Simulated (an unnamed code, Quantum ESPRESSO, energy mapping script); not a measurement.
**MnSe: energy mapping under LDA+U (3.6 eV), QE, GBRV**

Wanted: the magnetic order of MnSe, its couplings and an estimate of its ordering temperature, by LDA+U (3.6 eV), QE, GBRV.

Program: Quantum ESPRESSO 7.5. Level of theory: LDA with U = 3.6 eV on Mn d, ortho-atomic projectors; plane waves, U on orthogonalised atomic orbitals unless named otherwise, collinear spin, no spin–orbit coupling. Results are calculated unless marked as measured.

This is a report of a sequence of runs, with most program output left out.

The database entry behind the starting cell is an old determination (1938), so it need not match the best structure at ambient conditions.

### 1. Starting point

It takes space group F-43m (No. 216, cubic). Conventional cell: a = 5.820 Å, b = 5.820 Å, c = 5.820 Å, α = 90.00°, β = 90.00°, γ = 90.00°. Mn has 4 Se at 2.52 Å nearest. Se has 4 Mn at 2.52 Å nearest. Farther neighbours and most contacts between anions are not listed.

The U corrects the self-interaction that lets semilocal functionals spread d and f electrons too far. Its value here is typed, not computed. These runs use Quantum ESPRESSO.

### 2. Order 1: parallel, cell A of 4 atoms

Each cell gets its own parallel run on the same mesh, so that most of the mesh error cancels in the differences.

The potential files are GBRV's for LDA; pw.x takes the functional from them.

The input, pw.in:

```
&control
  calculation = 'scf'
  prefix = 'pw'
  outdir = './tmp/'
  pseudo_dir = './pseudo/'
  verbosity = 'low'
/
&system
  ibrav = 0
  nat = 4
  ntyp = 2
  ecutwfc = 45
  ecutrho = 360
  nbnd = 38
  occupations = 'smearing'
  smearing = 'fd'
  degauss = 0.00367493
  nspin = 2
  starting_magnetization(1) = 0.3000
/
&electrons
  conv_thr = 1.0e-08
  electron_maxstep = 120
  mixing_beta = 0.3
  mixing_mode = 'plain'
/
ATOMIC_SPECIES
  Mn 54.9380 Mn.upf
  Se 78.9710 Se.upf
CELL_PARAMETERS angstrom
  0.00000000 -2.91000000 -2.91000000
  -2.91000000 0.00000000 -2.91000000
  2.91000000 2.91000000 -5.82000000
ATOMIC_POSITIONS crystal
  Mn 0.50000000 0.50000000 0.50000000
  Mn 0.00000000 0.00000000 0.00000000
  Se 0.12500000 0.12500000 0.62500000
  Se 0.62500000 0.62500000 0.12500000
K_POINTS automatic
  7 7 7 0 0 0
HUBBARD {ortho-atomic}
U Mn-3d 3.6
```

Run with:

```console
> OMP_NUM_THREADS=1 mpirun -n 4 pw.x -nk 4 -in pw.in > pw.out
```

Run time: 58 s. Hardware: 4 MPI ranks of Arm Neoverse V2, shared host; peak memory 0.72 GiB.

Spin moment in the sphere by atom:

| atom | spin moment in the sphere (μB) |
| --- | --- |
| Mn1 | 4.39 |
| Mn2 | 4.39 |
| Se3 | 0.05 |
| Se4 | 0.05 |

The run ends ferromagnetic.

### 3. Run 2 (compensated +−; cell A, 4 atoms)

This order reverses 6 of the 12 neighbours at 4.12 Å, 6 of the 6 neighbours at 5.82 Å and 12 of the 24 neighbours at 7.13 Å, counted for an average magnetic atom.

Edit pw.in of step 2 so:

```diff
@@ -10,6 +10,6 @@
   nat = 4
-  ntyp = 2
+  ntyp = 3
   ecutwfc = 45
   ecutrho = 360
-  nbnd = 38
+  nbnd = 33
   occupations = 'smearing'
@@ -19,2 +19,3 @@
   starting_magnetization(1) = 0.3000
+  starting_magnetization(2) = -0.3000
 /
@@ -27,3 +28,4 @@
 ATOMIC_SPECIES
-  Mn 54.9380 Mn.upf
+  Mn1 54.9380 Mn.upf
+  Mn2 54.9380 Mn.upf
   Se 78.9710 Se.upf
@@ -34,4 +36,4 @@
 ATOMIC_POSITIONS crystal
-  Mn 0.50000000 0.50000000 0.50000000
-  Mn 0.00000000 0.00000000 0.00000000
+  Mn1 0.50000000 0.50000000 0.50000000
+  Mn2 0.00000000 0.00000000 0.00000000
   Se 0.12500000 0.12500000 0.62500000
@@ -41,2 +43,3 @@
 HUBBARD {ortho-atomic}
-U Mn-3d 3.6
+U Mn1-3d 3.6
+U Mn2-3d 3.6
```

The job ended after 59 s (4 MPI ranks; peak memory 0.8 GiB).

Spin moment in the sphere by atom:

| atom | spin moment in the sphere (μB) |
| --- | --- |
| Mn1 | 4.32 |
| Mn2 | -4.32 |
| Se3 | 0.03 |
| Se4 | -0.03 |

The run ends antiferromagnetic, 77.24 meV a magnetic atom below the parallel order of its cell.

### 4. Run 3 (parallel; cell B, 4 atoms)

The parallel order again, as the reference for this cell.

This run holds the same structure in another cell (c 7.128 → 5.820 Å, α 73.2 → 90.0°, β 73.2 → 90.0°, γ 60.0 → 90.0°).

The input, pw.in:

```
&control
  calculation = 'scf'
  prefix = 'pw'
  outdir = './tmp/'
  pseudo_dir = './pseudo/'
  verbosity = 'low'
/
&system
  ibrav = 0
  nat = 4
  ntyp = 2
  ecutwfc = 45
  ecutrho = 360
  nbnd = 38
  occupations = 'smearing'
  smearing = 'fd'
  degauss = 0.00367493
  nspin = 2
  starting_magnetization(1) = 0.3000
/
&electrons
  conv_thr = 1.0e-08
  electron_maxstep = 120
  mixing_beta = 0.3
  mixing_mode = 'plain'
/
ATOMIC_SPECIES
  Mn 54.9380 Mn.upf
  Se 78.9710 Se.upf
CELL_PARAMETERS angstrom
  0.00000000 -2.91000000 -2.91000000
  0.00000000 2.91000000 -2.91000000
  5.82000000 0.00000000 0.00000000
ATOMIC_POSITIONS crystal
  Mn 0.50000000 0.50000000 0.50000000
  Mn 0.00000000 0.00000000 0.00000000
  Se 0.00000000 0.50000000 0.75000000
  Se 0.50000000 0.00000000 0.25000000
K_POINTS automatic
  6 6 4 0 0 0
HUBBARD {ortho-atomic}
U Mn-3d 3.6
```

Wall time 36 s (4 MPI ranks); peak memory 0.74 GiB.

The run ends ferromagnetic. For each magnetic atom its energy differs from the parallel run of the first cell by 0.64 meV, an error that one common reference would have brought in.

### 5. Run 4 (compensated +−; cell B, 4 atoms)

This order reverses 8 of the 12 neighbours at 4.12 Å, 0 of the 6 neighbours at 5.82 Å and 16 of the 24 neighbours at 7.13 Å, counted for an average magnetic atom.

Edit pw.in of step 4 so:

```diff
@@ -10,6 +10,6 @@
   nat = 4
-  ntyp = 2
+  ntyp = 3
   ecutwfc = 45
   ecutrho = 360
-  nbnd = 38
+  nbnd = 33
   occupations = 'smearing'
@@ -19,2 +19,3 @@
   starting_magnetization(1) = 0.3000
+  starting_magnetization(2) = -0.3000
 /
@@ -27,3 +28,4 @@
 ATOMIC_SPECIES
-  Mn 54.9380 Mn.upf
+  Mn1 54.9380 Mn.upf
+  Mn2 54.9380 Mn.upf
   Se 78.9710 Se.upf
@@ -34,4 +36,4 @@
 ATOMIC_POSITIONS crystal
-  Mn 0.50000000 0.50000000 0.50000000
-  Mn 0.00000000 0.00000000 0.00000000
+  Mn1 0.50000000 0.50000000 0.50000000
+  Mn2 0.00000000 0.00000000 0.00000000
   Se 0.00000000 0.50000000 0.75000000
@@ -41,2 +43,3 @@
 HUBBARD {ortho-atomic}
-U Mn-3d 3.6
+U Mn1-3d 3.6
+U Mn2-3d 3.6
```

The job ended after 36 s (4 MPI ranks; peak memory 0.71 GiB).

The run ends antiferromagnetic, 100.94 meV a magnetic atom below the parallel order of its cell.

### 6. Order 5: parallel, cell C of 6 atoms

The input, pw.in:

```
&control
  calculation = 'scf'
  prefix = 'pw'
  outdir = './tmp/'
  pseudo_dir = './pseudo/'
  verbosity = 'low'
/
&system
  ibrav = 0
  nat = 6
  ntyp = 2
  ecutwfc = 45
  ecutrho = 360
  nbnd = 54
  occupations = 'smearing'
  smearing = 'fd'
  degauss = 0.00367493
  nspin = 2
  starting_magnetization(1) = 0.3000
/
&electrons
  conv_thr = 1.5e-08
  electron_maxstep = 120
  mixing_beta = 0.3
  mixing_mode = 'plain'
/
ATOMIC_SPECIES
  Mn 54.9380 Mn.upf
  Se 78.9710 Se.upf
CELL_PARAMETERS angstrom
  0.00000000 2.91000000 2.91000000
  0.00000000 2.91000000 -2.91000000
  -8.73000000 -2.91000000 0.00000000
ATOMIC_POSITIONS crystal
  Mn 0.00000000 0.00000000 0.00000000
  Mn 0.33333333 0.33333333 0.66666667
  Mn 0.66666667 0.66666667 0.33333333
  Se 0.41666667 0.91666667 0.83333333
  Se 0.75000000 0.25000000 0.50000000
  Se 0.08333333 0.58333333 0.16666667
K_POINTS automatic
  6 6 6 0 0 0
HUBBARD {ortho-atomic}
U Mn-3d 3.6
```

Wall time 90 s (4 MPI ranks); peak memory 0.98 GiB.

The run ends ferromagnetic. For each magnetic atom its energy differs from the parallel run of the first cell by 0.38 meV, an error that one common reference would have brought in.

### 7. Uncompensated ++− start in cell C (6 atoms)

This order reverses 5.33 of the 12 neighbours at 4.12 Å, 1.33 of the 6 neighbours at 5.82 Å and 16 of the 24 neighbours at 7.13 Å, counted for an average magnetic atom.

Edit pw.in of step 6 so:

```diff
@@ -10,6 +10,6 @@
   nat = 6
-  ntyp = 2
+  ntyp = 3
   ecutwfc = 45
   ecutrho = 360
-  nbnd = 54
+  nbnd = 49
   occupations = 'smearing'
@@ -19,2 +19,3 @@
   starting_magnetization(1) = 0.3000
+  starting_magnetization(2) = -0.3000
 /
@@ -27,3 +28,4 @@
 ATOMIC_SPECIES
-  Mn 54.9380 Mn.upf
+  Mn1 54.9380 Mn.upf
+  Mn2 54.9380 Mn.upf
   Se 78.9710 Se.upf
@@ -34,5 +36,5 @@
 ATOMIC_POSITIONS crystal
-  Mn 0.00000000 0.00000000 0.00000000
-  Mn 0.33333333 0.33333333 0.66666667
-  Mn 0.66666667 0.66666667 0.33333333
+  Mn1 0.00000000 0.00000000 0.00000000
+  Mn1 0.33333333 0.33333333 0.66666667
+  Mn2 0.66666667 0.66666667 0.33333333
   Se 0.41666667 0.91666667 0.83333333
@@ -43,2 +45,3 @@
 HUBBARD {ortho-atomic}
-U Mn-3d 3.6
+U Mn1-3d 3.6
+U Mn2-3d 3.6
```

It took 96 s on 4 MPI ranks; peak memory 1.1 GiB.

The run ends ferrimagnetic, 69.61 meV a magnetic atom below the parallel order of its cell.

### 8. Run 7 (parallel; cell D, 6 atoms)

A new cell needs its own zero of energy.

This run holds the same structure in another cell (b 4.115 → 5.820 Å, c 9.202 → 7.128 Å, α 102.9 → 114.1°, β 102.9 → 106.8°).

The input, pw.in:

```
&control
  calculation = 'scf'
  prefix = 'pw'
  outdir = './tmp/'
  pseudo_dir = './pseudo/'
  verbosity = 'low'
/
&system
  ibrav = 0
  nat = 6
  ntyp = 2
  ecutwfc = 45
  ecutrho = 360
  nbnd = 54
  occupations = 'smearing'
  smearing = 'fd'
  degauss = 0.00367493
  nspin = 2
  starting_magnetization(1) = 0.3000
/
&electrons
  conv_thr = 1.5e-08
  electron_maxstep = 120
  mixing_beta = 0.3
  mixing_mode = 'plain'
/
ATOMIC_SPECIES
  Mn 54.9380 Mn.upf
  Se 78.9710 Se.upf
CELL_PARAMETERS angstrom
  0.00000000 -2.91000000 -2.91000000
  -5.82000000 0.00000000 0.00000000
  2.91000000 5.82000000 -2.91000000
ATOMIC_POSITIONS crystal
  Mn 0.66666667 0.66666667 0.33333333
  Mn 0.33333333 0.33333333 0.66666667
  Mn 0.00000000 0.00000000 0.00000000
  Se 0.16666667 0.41666667 0.33333333
  Se 0.83333333 0.08333333 0.66666667
  Se 0.50000000 0.75000000 0.00000000
K_POINTS automatic
  6 6 6 0 0 0
HUBBARD {ortho-atomic}
U Mn-3d 3.6
```

Elapsed: 2.2 min, on 4 MPI ranks; peak memory 1.3 GiB.

The run ends ferromagnetic. For each magnetic atom its energy differs from the parallel run of the first cell by -0.01 meV, an error that one common reference would have brought in.

### 9. Order 8: uncompensated ++−, cell D of 6 atoms

This order reverses 6.67 of the 12 neighbours at 4.12 Å, 2.67 of the 6 neighbours at 5.82 Å and 8 of the 24 neighbours at 7.13 Å, counted for an average magnetic atom.

Edit pw.in of step 8 so:

```diff
@@ -10,6 +10,6 @@
   nat = 6
-  ntyp = 2
+  ntyp = 3
   ecutwfc = 45
   ecutrho = 360
-  nbnd = 54
+  nbnd = 49
   occupations = 'smearing'
@@ -19,2 +19,3 @@
   starting_magnetization(1) = 0.3000
+  starting_magnetization(2) = -0.3000
 /
@@ -27,3 +28,4 @@
 ATOMIC_SPECIES
-  Mn 54.9380 Mn.upf
+  Mn1 54.9380 Mn.upf
+  Mn2 54.9380 Mn.upf
   Se 78.9710 Se.upf
@@ -34,5 +36,5 @@
 ATOMIC_POSITIONS crystal
-  Mn 0.66666667 0.66666667 0.33333333
-  Mn 0.33333333 0.33333333 0.66666667
-  Mn 0.00000000 0.00000000 0.00000000
+  Mn1 0.66666667 0.66666667 0.33333333
+  Mn1 0.33333333 0.33333333 0.66666667
+  Mn2 0.00000000 0.00000000 0.00000000
   Se 0.16666667 0.41666667 0.33333333
@@ -43,2 +45,3 @@
 HUBBARD {ortho-atomic}
-U Mn-3d 3.6
+U Mn1-3d 3.6
+U Mn2-3d 3.6
```

The job ended after 2.2 min (4 MPI ranks; peak memory 1.3 GiB).

The run ends ferrimagnetic, 86.77 meV a magnetic atom below the parallel order of its cell.

### 10. The fit

Each energy difference is a sum of couplings weighted by the pairs that the order reverses. A few near shells are fitted to the differences by least squares. Energies are those extrapolated to zero occupation width, not the free energies F.

The orders that converged (zero: parallel moments in the same cell):

```csv
order,atoms,energy (meV a magnetic atom),moments (μB),moments kept as typed,"opposed neighbours at 4.12, 5.82, 7.13 Å"
parallel in cell A,4,0.00,4.39,yes,"0, 0, 0"
compensated +− in cell A,4,-77.24,4.32,yes,"6, 6, 12"
parallel in cell B,4,0.00,4.39,yes,"0, 0, 0"
compensated +− in cell B,4,-100.94,4.30,yes,"8, 0, 16"
parallel in cell C,6,0.00,4.39,yes,"0, 0, 0"
uncompensated ++− in cell C,6,-69.61,4.29 to 4.34,yes,"5.33, 1.33, 16"
parallel in cell D,6,0.00,4.39,yes,"0, 0, 0"
uncompensated ++− in cell D,6,-86.77,4.26 to 4.33,yes,"6.67, 2.67, 8"
```

The Heisenberg fit (each pair counts twice, positive J is ferromagnetic):

| pair | distance (Å) | neighbours | J (meV) |
| --- | --- | --- | --- |
| Mn–Mn | 4.12 | 12 | -6.36 |
| Mn–Mn | 5.82 | 6 | -0.120 |
| Mn–Mn | 7.13 | 24 | -0.00813 |

Adding the shell at 8.23 Å gives -6.3, -0.13, -0.021 and -0.16 meV and a mean-field temperature of 196 K, an exact solve that tests nothing.

In mean field these couplings order at 195 K, and give a Curie–Weiss temperature of -598 K.

### 11. Ordering temperature by Monte Carlo

Mean field ignores fluctuations and overstates the ordering temperature, so the model is also sampled. The heat capacity peaks where order sets in.

Classical unit spins with these couplings on 8×8×4 copies of a cell that holds the lowest order (512 spins), heat-bath sweeps, cooled from random directions, 1009 sweeps to settle and 3027 measured at each temperature, averaged over 4 runs.

```
T (K)  order along the lowest pattern  net moment  heat capacity (k_B a spin)
 23.3                            0.06        0.01                        1.00
 39.9                            0.07        0.01                        1.10
 64.8                            0.16        0.01                        2.10
 81.4                            0.11        0.01                        1.09
 98.0                            0.09        0.01                        0.88
  123                            0.08        0.02                        0.66
  139                            0.07        0.02                        0.57
  156                            0.07        0.02                        0.50
  173                            0.07        0.02                        0.44
  197                            0.06        0.02                        0.37
  214                            0.06        0.02                        0.32
```

The smoothed heat capacity peaks at 63.9 K. The order column follows one pattern alone; equivalent domains or another pattern share the rest.

### 12. Against another level

The first set of orders, under PBE+U (3.6 eV), QE, GBRV, took 42 min of CPU time summed over its finished orders (seed run apart), these 43 min.

```csv
quantity,this set,first set
"J at 4.12 Å, meV",-6.36,-5.69
"J at 5.82 Å, meV",-0.120,-0.136
"J at 7.13 Å, meV",-0.00813,-0.0271
"ordering temperature, mean field, K",195,172
"heat-capacity peak, Monte Carlo, K",63.9,55.3
```

The coupling that led in the first set goes from -5.69 to -6.36 meV.

### 13. Summary of results

```yaml
lowest_order_tried: compensated +− in cell B
largest_fitted_value_mn_mn_at_4p12_a: -6.36 meV
ordering_temperature_mean_field: 195 K
heat_capacity_peak_monte_carlo: 63.9 K
```

In words: Of the orders tried, MnSe prefers the order “compensated +− in cell B” under LDA+U (3.6 eV), QE, GBRV, with 8 of 12 neighbours at 4.12 Å, 0 of 6 neighbours at 5.82 Å and 16 of 24 neighbours at 7.13 Å opposed, and the heat capacity of the fitted model peaks near 64 K (Monte Carlo, classical spins). The model's best pattern is not among the orders that were run. The coupling at 4.12 Å is 1.1 times that of the first set, at 1.0 times the CPU time. The largest fitted coupling is the Mn–Mn pair at 4.12 Å, antiferromagnetic at -6.4 meV, across a ligand at about 109°. The orders also reverse pairs at 8.23 Å, which are not fitted, so the fitted values hold their part too. With 4 differences for 3 couplings the fit misses by 1.1 meV at most, a small part of the spread. In the fitted orders moments change by up to 2.8 % against the parallel run of the same cell, so their size stays put. Monte Carlo puts the peak at 0.33 of the mean-field temperature, low enough to point to frustration or weakly coupled layers or chains. In tests on simple cubic and body-centred models such peaks lay 5 to 6 % under the bulk value. On cooling, the order along the one computed pattern stays at or under 0.16: the model settles in an equivalent domain, a degenerate mixture or another order. The Curie–Weiss temperature is 9.4 times the peak temperature in size, a mark of frustration. The parallel order holds 5 μB a magnetic atom, spin 2.5; the common factor (S+1)/S would raise the classical 63.9 K to 89.5 K, a correction that often overshoots.

1 further run of the session is left out of this account and of its counts and ranges: runs hit by known faults of a program or its files, repeats, responses too ill-conditioned to give a U, cells squeezed past sense, harmless faults, or fits whose shells could not be counted again from the structure.

[Logs and program files are shortened in this print: banners, set-up blocks, solver, clock and traceback lines can be left out without a mark of their own.]

[Logs are printed without paths, hosts, clocks, repeated set-up lines and the standing remarks that a program may print on its own settings, such as how far it seeks lower states.]

[Hosts, paths, dates, database ids (printed as entryN), source tags and the programs' standing remarks are cut or masked in the printed files.]

[Where a cell is said to come from a database of computed structures, the database is the Materials Project.]
